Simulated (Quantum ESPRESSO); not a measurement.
**Tuning a hybrid functional on BP**

How does the gap of BP depend on the share of exact exchange in a hybrid functional?

Main program and level: Quantum ESPRESSO 7.5; DFT PBE, scalar-relativistic, plane waves, PseudoDojo norm-conserving pseudopotentials, table sr-pbe-0.4.1-standard, in the first sound run; inputs show where later runs differ.

Report form: the programs' logs are mostly left out.

### 1. Set-up

It takes space group F-43m (No. 216, cubic). Conventional cell: a = 4.538 Å, b = 4.538 Å, c = 4.538 Å, α = 90.00°, β = 90.00°, γ = 90.00°. Nearest to B lie 4 P at 1.97 Å. P has 4 B at 1.97 Å nearest. Farther neighbours are not listed.

### 2. Ground state

The semilocal ground state, on a finer mesh, as the point of departure.

The input, scf.in:

```
&control
   calculation = 'scf'
   prefix = 'x'
   outdir = './tmp'
   pseudo_dir = './pseudo'
   tprnfor = .true.
   tstress = .true.
/
&system
   ibrav = 0
   nat = 2
   ntyp = 2
   ecutwfc = 76.0
   occupations = 'fixed'
   nbnd = 6
/
&electrons
   conv_thr = 1.0d-12
   mixing_beta = 0.7
   electron_maxstep = 100
/
ATOMIC_SPECIES
 B      10.8100  B.upf
 P      30.9738  P.upf
CELL_PARAMETERS angstrom
     0.000000000    2.269000000    2.269000000
     2.269000000    0.000000000    2.269000000
     2.269000000    2.269000000    0.000000000
ATOMIC_POSITIONS crystal
 B      0.000000000   0.000000000   0.000000000
 P      0.750000000   0.750000000   0.750000000
K_POINTS automatic
 10 10 10 0 0 0
```

Command:

```console
$ OMP_NUM_THREADS=1 mpirun -n 4 pw.x -nk 4 -in scf.in > scf.out
```

The job ended after 6.9 s (4 MPI ranks of AMD EPYC 7571, shared host; peak memory 0.08 GiB; 27 s of CPU time).

This step gave:

* free energy: -269.3075 eV
* energy per atom: -134.6538 eV
* volume per atom: 11.68 Å³
* pressure: 0.985 GPa
* gap on the ground-state mesh: 1.252 eV

At this level the gap is 1.25 eV on the k-mesh of the self-consistent run, which can miss the band edges.

### 3. Hybrid run, α = 0.01

A share α of the semilocal exchange (in the screened form, of its short-range part) is replaced by exact exchange; cell, mesh and files are the same in all hybrid runs, which are listed by α.

This step: DFT PBE0-type hybrid, scalar-relativistic, plane waves, PseudoDojo norm-conserving pseudopotentials, table sr-pbe-0.4.1-standard (Quantum ESPRESSO 7.5).

scf.in: that of step 2 with these lines changed.

```diff
@@ -5,4 +5,4 @@
    pseudo_dir = './pseudo'
-   tprnfor = .true.
-   tstress = .true.
+   tprnfor = .false.
+   tstress = .false.
 /
@@ -13,7 +13,13 @@
    ecutwfc = 76.0
+   input_dft = 'pbe0'
    occupations = 'fixed'
    nbnd = 6
+   nqx1 = 4
+   nqx2 = 4
+   nqx3 = 4
+   ecutfock = 114
+   exx_fraction = 0.01
 /
 &electrons
-   conv_thr = 1.0d-12
+   conv_thr = 1.0d-08
    mixing_beta = 0.7
@@ -32,2 +38,2 @@
 K_POINTS automatic
- 10 10 10 0 0 0
+ 4 4 4 0 0 0
```

The job ended after 12 s (4 MPI ranks; peak memory 0.14 GiB).

Numbers from this step:

- free energy: -269.0179 eV
- energy per atom: -134.5089 eV
- gap on the mesh of this run: 1.385 eV

At α = 0.01 the gap is 1.385 eV.

### 4. Hybrid run, α = 0.05

Against step 3, at the same geometry, the exact exchange changes.

scf.in: that of step 3 with these lines changed.

```diff
@@ -20,3 +20,3 @@
    ecutfock = 114
-   exx_fraction = 0.01
+   exx_fraction = 0.05
 /
```

Elapsed: 15 s, on 4 MPI ranks; peak memory 0.14 GiB; 57 s of CPU time.

At α = 0.05 the gap is 1.616 eV, +230 meV from α = 0.01.

### 5. Hybrid run, α = 0.1

Against step 4, at the same geometry, the exact exchange changes.

scf.in: that of step 4 with these lines changed.

```diff
@@ -20,3 +20,3 @@
    ecutfock = 114
-   exx_fraction = 0.05
+   exx_fraction = 0.1
 /
```

It took 20 s on 4 MPI ranks; peak memory 0.14 GiB.

At α = 0.1 the gap is 1.907 eV, +291 meV from α = 0.05.

### 6. Hybrid run, α = 0.15

The geometry of step 5 again, with the exact exchange changed.

scf.in: that of step 5 with these lines changed.

```diff
@@ -20,3 +20,3 @@
    ecutfock = 114
-   exx_fraction = 0.1
+   exx_fraction = 0.15
 /
```

Elapsed: 23 s, on 4 MPI ranks; peak memory 0.14 GiB.

At α = 0.15 the gap is 2.201 eV, +294 meV from α = 0.1.

### 7. Hybrid run, α = 0.2

Against step 6, at the same geometry, the exact exchange changes.

scf.in: that of step 6 with these lines changed.

```diff
@@ -20,3 +20,3 @@
    ecutfock = 114
-   exx_fraction = 0.15
+   exx_fraction = 0.2
 /
```

Run time: 23 s. Hardware: 4 MPI ranks; peak memory 0.14 GiB.

At α = 0.2 the gap is 2.498 eV, +297 meV from α = 0.15.

### 8. Hybrid run, α = 0.25

The geometry of step 7 again, with the exact exchange changed.

scf.in: that of step 7 with these lines changed.

```diff
@@ -20,3 +20,3 @@
    ecutfock = 114
-   exx_fraction = 0.2
+   exx_fraction = 0.25
 /
```

Wall time 26 s (4 MPI ranks); peak memory 0.14 GiB; 1.7 min of CPU time.

At α = 0.25 the gap is 2.798 eV, +300 meV from α = 0.2.

### 9. Hybrid run, α = 0.3

The geometry of step 8 again, with the exact exchange changed.

scf.in: that of step 8 with these lines changed.

```diff
@@ -20,3 +20,3 @@
    ecutfock = 114
-   exx_fraction = 0.25
+   exx_fraction = 0.3
 /
```

Wall time 28 s (4 MPI ranks); peak memory 0.14 GiB.

At α = 0.3 the gap is 3.101 eV, +303 meV from α = 0.25.

### 10. Hybrid run, α = 0.35

Against step 9, at the same geometry, the exact exchange changes.

scf.in: that of step 9 with these lines changed.

```diff
@@ -20,3 +20,3 @@
    ecutfock = 114
-   exx_fraction = 0.3
+   exx_fraction = 0.35
 /
```

It took 31 s on 4 MPI ranks; peak memory 0.14 GiB; 2.1 min of CPU time.

At α = 0.35 the gap is 3.406 eV, +305 meV from α = 0.3.

### 11. Hybrid run, α = 0.4

The geometry of step 10 again, with the exact exchange changed.

scf.in: that of step 10 with these lines changed.

```diff
@@ -20,3 +20,3 @@
    ecutfock = 114
-   exx_fraction = 0.35
+   exx_fraction = 0.4
 /
```

Elapsed: 34 s, on 4 MPI ranks; peak memory 0.14 GiB.

At α = 0.4 the gap is 3.714 eV, +308 meV from α = 0.35.

### 12. Hybrid run, α = 0.45

Against step 11, at the same geometry, the exact exchange changes.

scf.in: that of step 11 with these lines changed.

```diff
@@ -20,3 +20,3 @@
    ecutfock = 114
-   exx_fraction = 0.4
+   exx_fraction = 0.45
 /
```

Run time: 35 s. Hardware: 4 MPI ranks; peak memory 0.14 GiB.

At α = 0.45 the gap is 4.024 eV, +311 meV from α = 0.4.

### 13. Results

| Quantity | Value |
| --- | --- |
| α = 0.01 | gap 1.385 eV |
| α = 0.05 | gap 1.616 eV |
| α = 0.1 | gap 1.907 eV |
| α = 0.15 | gap 2.201 eV |
| α = 0.2 | gap 2.498 eV |
| α = 0.25 | gap 2.798 eV |
| α = 0.3 | gap 3.101 eV |
| α = 0.35 | gap 3.406 eV |
| α = 0.4 | gap 3.714 eV |
| α = 0.45 | gap 4.024 eV |

In words: The gap grows almost linearly with the share α of exact exchange: E_g = 1.31 eV + 6.00 eV · α, with a largest miss of 16 meV. The exchange is unscreened, so its long-range part is mixed in too and converges slowly with the mesh. The gap is read on the 4×4×4 mesh, with exchange summed on 4×4×4 points; an extremum off the mesh would lower it, and a coarse exchange sum shifts gap and slope. Total energies of these runs are not comparable with the semilocal one. The pseudopotentials and their core corrections were made with PBE.

[Launcher and loader lines and one remark on files are left out of these logs.]

[Logs are printed without paths, hosts, clocks, repeated set-up lines and the standing remarks that a program may print on its own settings, such as how far it seeks lower states.]

[Hosts, paths, dates, database ids (printed as entryN), source tags and the programs' standing remarks are cut or masked in the printed files.]
